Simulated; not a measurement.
## H_i (bond centre, by O) (0) in a 72-atom cell of ZnO (P6_3mc)

How does the lattice of ZnO (P6_3mc) respond to H_i (bond centre, by O) at charge 0, and which states lie at the filling edge? The model is a cell of 72 host atoms with 1 H put in.

Calculated with an electronic-structure code; plane-wave PAW DFT, r2SCAN; relaxation and single points of a defect supercell.

### Step 1. The starting structure

The cell holds 73 atoms: 36 Zn, 36 O and 1 H. Its edges and angles: a = 9.705 Å, b = 9.705 Å, c = 10.424 Å, α = 90.0°, β = 90.0°, γ = 120.0°. It derives from ZnO (space group P6_3mc). Nearest the centre at fractional (0.500, 0.333, 0.470): H73 at 0.00 Å, Zn30 at 0.99 Å, O35 at 0.99 Å, O32 at 2.47 Å, Zn33 at 2.47 Å, O27 at 2.49 Å, O3 at 2.49 Å, Zn62 at 2.49 Å.

The host's dielectric constants go in as inputs: (5.30, 5.30, 5.34) for the electrons alone, (10.07, 10.07, 10.93) with the ions, from a response run on this crystal (DFPT, PBEsol) at that run's own cell.

The cell's shortest repeat is 9.7 Å.

The run is spin-polarised, with the moment locked to 1 μB.

### Step 2. Geometry, r2SCAN

Each atom starts 0.05 Å or so off its site in a random direction: a symmetric start keeps its symmetry, and would miss off-centre moves and Jahn–Teller distortions. Forces are taken at one point at (¼, ¼, ¼). The electron count is odd, so at least one spin is unpaired; this run locks the moment at 1 μB.

q0_M1.relax/input.yaml

```yaml
crystal:
  lattice:
    - [9.70468648, 0.0, 0.0]
    - [-4.85234324, 8.40450503, 0.0]
    - [0.0, 0.0, 10.424417]
  atoms:
    - { symbol: Zn, position: [0.22222222, 0.11111111, 0.25020876] }
    - { symbol: Zn, position: [0.11111111, 0.22222222, 0.00020876] }
    - { symbol: O, position: [0.22222222, 0.11111111, 0.43994624] }
    - { symbol: O, position: [0.11111111, 0.22222222, 0.18994624] }
    - { symbol: Zn, position: [0.22222222, 0.11111111, 0.75020876] }
    - { symbol: Zn, position: [0.11111111, 0.22222222, 0.50020876] }
    - { symbol: O, position: [0.22222222, 0.11111111, 0.93994624] }
    - { symbol: O, position: [0.11111111, 0.22222222, 0.68994624] }
    - { symbol: Zn, position: [0.22222222, 0.44444444, 0.25020876] }
    - { symbol: Zn, position: [0.11111111, 0.55555556, 0.00020876] }
    - { symbol: O, position: [0.22222222, 0.44444444, 0.43994624] }
    - { symbol: O, position: [0.11111111, 0.55555556, 0.18994624] }
    - { symbol: Zn, position: [0.22222222, 0.44444444, 0.75020876] }
    - { symbol: Zn, position: [0.11111111, 0.55555556, 0.50020876] }
    - { symbol: O, position: [0.22222222, 0.44444444, 0.93994624] }
    - { symbol: O, position: [0.11111111, 0.55555556, 0.68994624] }
    - { symbol: Zn, position: [0.22222222, 0.77777778, 0.25020876] }
    - { symbol: Zn, position: [0.11111111, 0.88888889, 0.00020876] }
    - { symbol: O, position: [0.22222222, 0.77777778, 0.43994624] }
    - { symbol: O, position: [0.11111111, 0.88888889, 0.18994624] }
    - { symbol: Zn, position: [0.22222222, 0.77777778, 0.75020876] }
    - { symbol: Zn, position: [0.11111111, 0.88888889, 0.50020876] }
    - { symbol: O, position: [0.22222222, 0.77777778, 0.93994624] }
    - { symbol: O, position: [0.11111111, 0.88888889, 0.68994624] }
    - { symbol: Zn, position: [0.55555556, 0.11111111, 0.25020876] }
    - { symbol: Zn, position: [0.44444444, 0.22222222, 0.00020876] }
    - { symbol: O, position: [0.55555556, 0.11111111, 0.43994624] }
    - { symbol: O, position: [0.44444444, 0.22222222, 0.18994624] }
    - { symbol: Zn, position: [0.55555556, 0.11111111, 0.75020876] }
    - { symbol: Zn, position: [0.44444444, 0.22222222, 0.50020876] }
    - { symbol: O, position: [0.55555556, 0.11111111, 0.93994624] }
    - { symbol: O, position: [0.44444444, 0.22222222, 0.68994624] }
    - { symbol: Zn, position: [0.55555556, 0.44444444, 0.25020876] }
    - { symbol: Zn, position: [0.44444444, 0.55555556, 0.00020876] }
    - { symbol: O, position: [0.55555556, 0.44444444, 0.43994624] }
    - { symbol: O, position: [0.44444444, 0.55555556, 0.18994624] }
    - { symbol: Zn, position: [0.55555556, 0.44444444, 0.75020876] }
    - { symbol: Zn, position: [0.44444444, 0.55555556, 0.50020876] }
    - { symbol: O, position: [0.55555556, 0.44444444, 0.93994624] }
    - { symbol: O, position: [0.44444444, 0.55555556, 0.68994624] }
    - { symbol: Zn, position: [0.55555556, 0.77777778, 0.25020876] }
    - { symbol: Zn, position: [0.44444444, 0.88888889, 0.00020876] }
    - { symbol: O, position: [0.55555556, 0.77777778, 0.43994624] }
    - { symbol: O, position: [0.44444444, 0.88888889, 0.18994624] }
    - { symbol: Zn, position: [0.55555556, 0.77777778, 0.75020876] }
    - { symbol: Zn, position: [0.44444444, 0.88888889, 0.50020876] }
    - { symbol: O, position: [0.55555556, 0.77777778, 0.93994624] }
    - { symbol: O, position: [0.44444444, 0.88888889, 0.68994624] }
    - { symbol: Zn, position: [0.88888889, 0.11111111, 0.25020876] }
    - { symbol: Zn, position: [0.77777778, 0.22222222, 0.00020876] }
    - { symbol: O, position: [0.88888889, 0.11111111, 0.43994624] }
    - { symbol: O, position: [0.77777778, 0.22222222, 0.18994624] }
    - { symbol: Zn, position: [0.88888889, 0.11111111, 0.75020876] }
    - { symbol: Zn, position: [0.77777778, 0.22222222, 0.50020876] }
    - { symbol: O, position: [0.88888889, 0.11111111, 0.93994624] }
    - { symbol: O, position: [0.77777778, 0.22222222, 0.68994624] }
    - { symbol: Zn, position: [0.88888889, 0.44444444, 0.25020876] }
    - { symbol: Zn, position: [0.77777778, 0.55555556, 0.00020876] }
    - { symbol: O, position: [0.88888889, 0.44444444, 0.43994624] }
    - { symbol: O, position: [0.77777778, 0.55555556, 0.18994624] }
    - { symbol: Zn, position: [0.88888889, 0.44444444, 0.75020876] }
    - { symbol: Zn, position: [0.77777778, 0.55555556, 0.50020876] }
    - { symbol: O, position: [0.88888889, 0.44444444, 0.93994624] }
    - { symbol: O, position: [0.77777778, 0.55555556, 0.68994624] }
    - { symbol: Zn, position: [0.88888889, 0.77777778, 0.25020876] }
    - { symbol: Zn, position: [0.77777778, 0.88888889, 0.00020876] }
    - { symbol: O, position: [0.88888889, 0.77777778, 0.43994624] }
    - { symbol: O, position: [0.77777778, 0.88888889, 0.18994624] }
    - { symbol: Zn, position: [0.88888889, 0.77777778, 0.75020876] }
    - { symbol: Zn, position: [0.77777778, 0.88888889, 0.50020876] }
    - { symbol: O, position: [0.88888889, 0.77777778, 0.93994624] }
    - { symbol: O, position: [0.77777778, 0.88888889, 0.68994624] }
    - { symbol: H, position: [0.5, 0.333333, 0.470078] }
  host:
    repeats: [3, 3, 2]
    atoms:
      - { symbol: Zn, position: [0.66666667, 0.33333333, 0.50041752] }
      - { symbol: Zn, position: [0.33333333, 0.66666667, 0.00041752] }
      - { symbol: O, position: [0.66666667, 0.33333333, 0.87989248] }
      - { symbol: O, position: [0.33333333, 0.66666667, 0.37989248] }
basis:
  ecutwfc: 500
  xc_grid: 2
hamiltonian:
  xc: r2scan
  pseudopotentials: { kind: paw, paw: { folder: soft_1 } }
kpoints:
  mp_grid: { grid: [1, 1, 1], shift: [0.25, 0.25, 0.25] }
magnetization:
  spin_polarized: true
  initial_magnetization: 1
  spin_locking: { lock_magnetization: hard }
scf:
  occupations: { method: fixed }
  max_iter: 60
output:
  forces: true
  charged_corrections:
    epsilon: [5.3, 5.3, 5.34]
    static_epsilon: [10.07, 10.07, 10.93]
    defect_position: [0.5, 0.333333, 0.470078]
relax:
  f_tol: 0.02
  max_steps: 80
  random_displacement: { amplitude: 0.05, seed: 8941 }
checkpoint:
  write: "../q0_M1.relax.run"
  compress: false
  write_wavefunctions: true
  write_every: 100000
```

The run is started by

```sh
> dft run input.yaml --threads 8 --pin off --max-ram 15073MiB --backend cpu --events-out ev --progress --plain --runs-dir out
```

Numbers of over 12 decimals in the logs are rounded to 6 here.

Output:

```text
[... repeated set-up lines and file paths are left out, and long positions are rounded to six places ...]
Warning: This run holds its total moment fixed (magnetization.spin_locking.lock_magnetization: hard) and mixes its density by anderson or broyden (scf.mixing.algorithm, typed or taken by auto). [...]
Engine: dft, aarch64-unknown-linux-gnu
Pseudopotentials: kind: paw
Pseudopotential: Zn, paw, valence charge 12, recommended cutoff 500 eV (meta_gga), soft_1/Zn.paw
Pseudopotential: O, paw, valence charge 6, recommended cutoff 500 eV (meta_gga), soft_1/O.paw
Pseudopotential: H, paw, valence charge 1, recommended cutoff 500 eV (meta_gga), soft_1/H.paw
Functional definition: r2SCAN
  parameter k0 = 0.174
  parameter k1 = 0.065
  parameter a1 = 4.9479
  exchange = r2scan_x(k0 = k0, k1 = k1, a1 = a1)
  correlation = r2scan_c
Crystal: 73 atoms, lattice volume = 850.248 Å³
Basis set: ecut = 500 eV, 21561 PW (Γ), exchange–correlation on 144×144×160 points (8 copies of the dense FFT grid, shifted against one another)
Bands: 398, of which v1, the nominal top of the filled ones, is band 325 counted from 1 (324 counted from 0)
Symmetry: 1 space group operations
k-points: 1
Non-local potential: Zn, projectors of the file, l = 0: 2, l = 1: 2, l = 2: 3, l = 3: 1
Non-local potential: O, projectors of the file, l = 0: 2, l = 1: 2, l = 2: 1
Non-local potential: H, projectors of the file, l = 0: 2, l = 1: 1
PAW form: soft (Blöchl's): semilocal exchange-correlation on the pseudo side does not see the compensation charge
PAW frozen core: Zn, regenerated for the run's functional (the file was generated under x = pbe(κ = 0.804, μ = 0.219515), c = pbe(β = 0.066725))
PAW frozen core: O, regenerated for the run's functional (the file was generated under x = pbe(κ = 0.804, μ = 0.219515), c = pbe(β = 0.066725))
PAW one-centre angular grid: Zn, 590 points (default); XC on 160 Gauss nodes
PAW one-centre angular grid: O, 302 points (default); XC on 160 Gauss nodes
PAW one-centre angular grid: H, 302 points (default); XC on 160 Gauss nodes
Initial density: superposition of atomic densities (chi_scale 0.1, normalization cell, long waves kept (reshape's long-wave potential 0.06 eV rms))
Starting moments: Σ|m| = 1 μB on 73 of 73 sites
Initial wavefunctions: pseudopotential atomic-orbital guess
Functional: x = r2scan, c = r2scan; τ floored in thin density (d = 2e-4 eV/Å³)
SCF iter   1: F=—  HF=-140242.594988 eV  |F-HF|=—  |Δ(HF+E_count)|=         —  Δρ=6.37e-2 (↑6.12e-2 ↓6.37e-2)  dr2=7.04e1  dr2_τ=4.21e-1  dr2_m=1.47e-2  M=1.000 μB ∫|m|=1.000 μB  β_m=1.20  ethr=3.10e-3  ⟨swp⟩=5.0  Hψ=3326  notcnv=0  defer=142
preconditioner: auto → Resta (q_TF=auto, 2.608 Å⁻¹)  ε∞=5.7  [insulator: Δε(μ)=0.813 eV  Ē_g=15.017 eV  n_scr=242 (ndim 8)  ℏωp=32.4 eV  f_vac=0.000  ε∞_Penn≈5.7]
spin=Collinear: Resta preconditioning applied to the charge; magnetization (m = ρ↑ − ρ↓) channel mixes plain (no charge-response kernel on spin).
SCF iter   2: F=—  HF=-140227.251683 eV  |F-HF|=—  |Δ(HF+E_count)|=    1.53e1  Δρ=3.32e-2 (↑3.32e-2 ↓3.30e-2)  dr2=2.26e1  dr2_τ=9.07e-2  dr2_m=7.27e-4  M=1.000 μB ∫|m|=1.027 μB  β_m=1.20  ethr=3.10e-3  ⟨swp⟩=2.0  Hψ=1453  notcnv=0  defer=139  κ⁻¹=1.0e0(r=1)
SCF iter   3: F=—  HF=-140224.592477 eV  |F-HF|=—  |Δ(HF+E_count)|=    2.66e0  Δρ=8.92e-3 (↑8.87e-3 ↓8.92e-3)  dr2=2.60e0  dr2_τ=1.54e-2  dr2_m=9.17e-4  M=1.000 μB ∫|m|=1.053 μB  β_m=1.20  ethr=3.10e-3  ⟨swp⟩=2.5  Hψ=1341  notcnv=0  defer=140  κ⁻¹=1.5e-2(r=2)
SCF iter   4: F=—  HF=-140224.111954 eV  |F-HF|=—  |Δ(HF+E_count)|=   4.81e-1  Δρ=4.35e-3 (↑4.33e-3 ↓4.35e-3)  dr2=5.00e-1  dr2_τ=6.89e-3  dr2_m=1.23e-3  M=1.000 μB ∫|m|=1.055 μB  β_m=1.20  ethr=4.01e-4  ⟨swp⟩=3.0  Hψ=1663  notcnv=0  defer=142  κ⁻¹=8.5e-3(r=3)
SCF iter   5: F=—  HF=-140224.438477 eV  |F-HF|=—  |Δ(HF+E_count)|=   3.27e-1  Δρ=3.96e-3 (↑3.96e-3 ↓3.77e-3)  dr2=2.08e-1  dr2_τ=1.53e-3  dr2_m=2.35e-4  M=1.000 μB ∫|m|=1.083 μB  β_m=1.20  ethr=7.70e-5  ⟨swp⟩=3.0  Hψ=1710  notcnv=0  defer=143  κ⁻¹=8.4e-4(r=4)
SCF iter   6: F=—  HF=-140224.524966 eV  |F-HF|=—  |Δ(HF+E_count)|=   8.65e-2  Δρ=1.31e-3 (↑9.10e-4 ↓1.31e-3)  dr2=3.07e-2  dr2_τ=3.20e-4  dr2_m=8.33e-4  M=1.000 μB ∫|m|=1.064 μB  β_m=1.20  ethr=3.21e-5  ⟨swp⟩=3.0  Hψ=1301  notcnv=0  defer=143  κ⁻¹=3.6e-4(r=5)
SCF iter   7: F=—  HF=-140224.515255 eV  |F-HF|=—  |Δ(HF+E_count)|=   9.71e-3  Δρ=7.64e-4 (↑7.64e-4 ↓6.27e-4)  dr2=9.82e-3  dr2_τ=6.34e-5  dr2_m=1.47e-4  M=1.000 μB ∫|m|=1.058 μB  β_m=1.20  ethr=4.73e-6  ⟨swp⟩=3.0  Hψ=1313  notcnv=0  defer=143  κ⁻¹=1.7e-4(r=6)
SCF iter   8: F=—  HF=-140224.508893 eV  |F-HF|=—  |Δ(HF+E_count)|=   6.36e-3  Δρ=3.57e-4 (↑3.47e-4 ↓3.57e-4)  dr2=1.24e-3  dr2_τ=1.54e-5  dr2_m=2.38e-6  M=1.000 μB ∫|m|=1.061 μB  β_m=1.20  ethr=1.51e-6  ⟨swp⟩=2.5  Hψ=1519  notcnv=0  defer=143  κ⁻¹=1.5e-5(r=7)
SCF iter   9: F=—  HF=-140224.515441 eV  |F-HF|=—  |Δ(HF+E_count)|=   6.55e-3  Δρ=3.04e-4 (↑3.04e-4 ↓2.80e-4)  dr2=9.38e-4  dr2_τ=5.77e-6  dr2_m=3.39e-6  M=1.000 μB ∫|m|=1.063 μB  β_m=1.20  ethr=1.90e-7  ⟨swp⟩=3.0  Hψ=1490  notcnv=0  defer=143  κ⁻¹=3.0e-6(r=8)
[...]
relax step  10: F+E_penalty+E_count = -140232.21185934 eV  Δ(F+E_penalty+E_count) = -8.829e-3 eV  max|allowed force component| = 5.651e-2 eV/Å  Δτ_max = 0.0665 Å  (11 SCF iters, accepted)
relax step  11: F+E_penalty+E_count = -140232.21275191 eV  Δ(F+E_penalty+E_count) = -8.926e-4 eV  max|allowed force component| = 3.247e-2 eV/Å  Δτ_max = 0.0343 Å  (9 SCF iters, accepted)
relax step  12: F+E_penalty+E_count = -140232.21312276 eV  Δ(F+E_penalty+E_count) = -3.709e-4 eV  max|allowed force component| = 2.941e-2 eV/Å  Δτ_max = 0.0249 Å  (8 SCF iters, accepted)
relax step  13: F+E_penalty+E_count = -140232.21286438 eV  Δ(F+E_penalty+E_count) = +2.584e-4 eV  max|allowed force component| = 3.194e-2 eV/Å  Δτ_max = 0.0115 Å  (8 SCF iters, rejected (line search))
[...]
relax step  14: F+E_penalty+E_count = -140232.21323757 eV  Δ(F+E_penalty+E_count) = -1.148e-4 eV  max|allowed force component| = 6.910e-3 eV/Å  Δτ_max = 0.0056 Å  (8 SCF iters, accepted)
NSCF: frozen V_eff on 1 k-points
the band table was solved once a step of the walk had ended and its energy, with any forces and stress, was formed, with the checks that follow a solve (3047 applications of the Hamiltonian). They found nothing against the state; [...]
iter 1 solved again at ethr=1.93e-12 eV; its pass at ethr=3.10e-3 eV (dr2=1.25e-8 eV) is discarded
SCF iter   1: F=—  HF=-140232.213238 eV  |F-HF|=—  |Δ(HF+E_count)|=         —  Δρ=9.65e-7 (↑9.65e-7 ↓9.51e-7)  dr2=1.25e-8  dr2_τ=2.31e-10  dr2_m=5.41e-11  M=1.000 μB ∫|m|=1.044 μB  β_m=1.20  ethr=1.93e-12  ⟨swp⟩=2.0  Hψ=2807  notcnv=0
SCF iter   2: F=-140232.213238 eV  HF=-140232.213238 eV  |F-HF|=1.30e-8  |Δ(HF+E_count)|=   1.39e-8  Δρ=7.08e-7 (↑7.03e-7 ↓7.08e-7)  dr2=7.60e-9  dr2_τ=1.26e-10  dr2_m=1.78e-12  M=1.000 μB ∫|m|=1.044 μB  ethr=1.92e-12  ⟨swp⟩=2.5  Hψ=1454  notcnv=0
SCF 15 converged in 2 iterations: F = -140232.213238 eV  dr2 = 7.60e-9
NSCF: frozen V_eff on 1 k-points
the band table was solved once a step of the walk had ended and its energy, with any forces and stress, was formed, with the checks that follow a solve (2235 applications of the Hamiltonian). They found nothing against the state; [...]
SCF converged after 2 iterations
Stability not checked: this state was not tested for a lower state beside it, because the mixer in use, unlike msr1, does not test its closes by its own steps (another_mixer; see scf.mixing.algorithm and scf.lower_state_search)
Magnetization: 1.0000 μB (325.0000 up, 324.0000 down)
Absolute magnetization: 1.0590 μB (∫|ρ↑−ρ↓|, with the PAW one-centre terms)
Spin contamination: 0.0002 ħ² per cell (⟨S²⟩ above its minimum at these occupations)
Per-site moments (μB) at R_I (Å): [(0.00197437, 0.809767), (0.00166755, 0.810662), (0.014746, 0.783086), [... 70 left out ...]
Free energy (F): -140232.213238 eV
Harris-Foulkes:  -140232.213238 eV  (|F-HF|=1.30e-8)
Internal energy: -140232.213238 eV  (E = F + TS)
E sigma→0 (E₀):  -140232.213238 eV
Fermi energy:    9.458799 (↑ 9.458799, ↓ 6.756547) eV
--- Per-component energies (eV) ---
  E_band       = 856.894595
  E_kinetic    = 11364.580371
  E_local      = -80247.301686  (includes V_loc(G=0)·N_el)
  E_nonlocal   = 31809.967923
  E_hartree    = 30285.572027
  E_xc         = -5057.625006
  E_vxc        = -5504.288440  (∫ρ·V_xc dr)
  E_paw        = -75003.615816  (= ΣΔE_a)
  E_vpaw       = -17461.509240  (= ΣTr[D̂ρ^β])
  E_aug_tail   = 0.011620  (compensation charges beyond the density's cutoff)
  E_vtau       = 324.290336  (kinetic-family band-sum trace: ∫τ·v_τ [+ j·A + Jᵃ·Aᵃ] dr)
  E_ewald      = -53376.078582
  E_core_change = -7.724088  (= ΣΔE_core)
  E_smearing   = -0.000000  (= −TS)
  E_closure    = -0.000000  (closes the sum)
  Σ components = -140232.213238   (vs F -140232.213238, Δ=0.00e0)
--- Forces (eV/Å), atoms counted from 1 ---
  atom   1  Zn     0.00035935     0.00045996    -0.00031170
  atom   2  Zn     0.00018561     0.00015210     0.00024024
  atom   3  O      0.00027089    -0.00046177    -0.00016152
  [... 23 atoms left out ...]
  atom  27  O     -0.00043756    -0.00050208    -0.00004528
  [... 2 atoms left out ...]
  atom  30  Zn     0.00067414     0.00115070    -0.00059301
  [... 1 atom left out ...]
  atom  32  O     -0.00003050    -0.00033977     0.00047128
  atom  33  Zn     0.00013809     0.00048653     0.00090126
  [... 1 atom left out ...]
  atom  35  O      0.00000885    -0.00693686     0.00206462
  [... 1 atom left out ...]
  atom  37  Zn    -0.00014046     0.00007357    -0.00005209
  atom  38  Zn    -0.00012023     0.00004772    -0.00040734
  [... 23 atoms left out ...]
  atom  62  Zn     0.00009436    -0.00006886    -0.00037960
  [... 10 atoms left out ...]
  atom  73  H     -0.00159399     0.00216764    -0.00367980
  max |Σ_I F_I| component: 2.35e-3 eV/Å
--- Band table (eV) ---
  k-point 0 ↑: bands = ["-14.0813", "-12.1410", "-12.0221", "-11.9752", [... 390 left out ...] "17.8170", "17.8455", "17.8632", "18.0514"]
  k-point 0 ↓: bands = ["-14.0573", "-12.1132", "-11.9966", "-11.9507", [... 390 left out ...] "17.8478", "17.8764", "17.8955", "18.0863"]
--- Relaxed structure (14 steps of the walk, 12 accepted, 0 SCFs on fresh bases) ---
  F+E_penalty+E_count = -140232.21323757 eV   max|allowed force component| = 6.910e-3 eV/Å
  atoms:
    - { symbol: Zn, position: [0.224868, 0.113823, 0.249456] }
    - { symbol: Zn, position: [0.110414, 0.223859, 0.002708] }
    - { symbol: O, position: [0.219699, 0.107791, 0.440712] }
    [... 23 atoms left out ...]
    - { symbol: O, position: [0.555187, 0.108214, 0.440998] }
    [... 2 atoms left out ...]
    - { symbol: Zn, position: [0.405388, 0.144443, 0.530238] }
    [... 1 atom left out ...]
    - { symbol: O, position: [0.442009, 0.217300, 0.701432] }
    - { symbol: Zn, position: [0.561433, 0.455440, 0.227546] }
    [... 1 atom left out ...]
    - { symbol: O, position: [0.567996, 0.467500, 0.426671] }
    [... 1 atom left out ...]
    - { symbol: Zn, position: [0.555668, 0.444236, 0.751403] }
    - { symbol: Zn, position: [0.438794, 0.559586, 0.502924] }
    [... 23 atoms left out ...]
    - { symbol: Zn, position: [0.788810, 0.560108, 0.503248] }
    [... 10 atoms left out ...]
    - { symbol: H, position: [0.511101, 0.352829, 0.434123] }
```

Run time: 11 min. Hardware: 8 threads of Arm Neoverse V1, shared host; peak memory 5.2 GiB; 85 min of CPU time.

The steps of the relaxation:

```csv
step,energy less that of the first step (eV),largest force component (eV/Å)
1,0.0000,27.4626
2,-4.3599,12.1668
3,-6.2240,6.1403
4,-7.0695,2.7053
5,-7.4770,1.0652
6,-7.6175,1.2755
7,-7.6225,1.5124
8,-7.6853,0.1491
9,-7.6850,0.2290
10,-7.6941,0.0565
11,-7.6950,0.0325
12,-7.6954,0.0294
13,-7.6951,0.0319
14,-7.6955,0.0069
```

Relaxation steps 9, 13 were tried and not accepted.

The atoms that moved most (Å, from the sites as typed, ahead of the random displacement, the mean shift of all atoms taken out):

```csv
atom,dx,dy,dz,length
Zn30,-0.004,-0.655,0.313,0.726
H73,0.010,0.163,-0.375,0.409
Zn33,0.001,0.091,-0.237,0.254
O35,0.006,0.193,-0.139,0.237
O32,-0.002,-0.043,0.119,0.127
Zn5,-0.063,-0.022,0.088,0.111
Zn29,0.061,-0.023,0.087,0.109
Zn62,0.082,0.037,0.031,0.096
```

The largest force component ends at 0.0069 eV/Å, within the tolerance of 0.02 eV/Å. The energy fell by 7.70 eV, counted from the randomly displaced start.

Neighbours of H73 at the end:

```csv
atom,distance (Å)
O35,0.967
Zn30,2.018
Zn33,2.320
Zn62,2.531
Zn38,2.538
O27,2.615
O3,2.633
O28,2.733
```

(Continued in part 2 of 2.)

[Logs are printed without paths, hosts, clocks, repeated set-up lines and the standing remarks that a program may print on its own settings, such as how far it seeks lower states.]

[Hosts, paths, dates, database ids (printed as entryN), source tags and the programs' standing remarks are cut or masked in the printed files.]

[A defect's name tells the site on which it was built; relaxed atoms can leave that site.]

[For some hosts the program warned that the k-mesh of the response run may be too coarse for force constants and the static dielectric constant; such warnings are not shown here.]
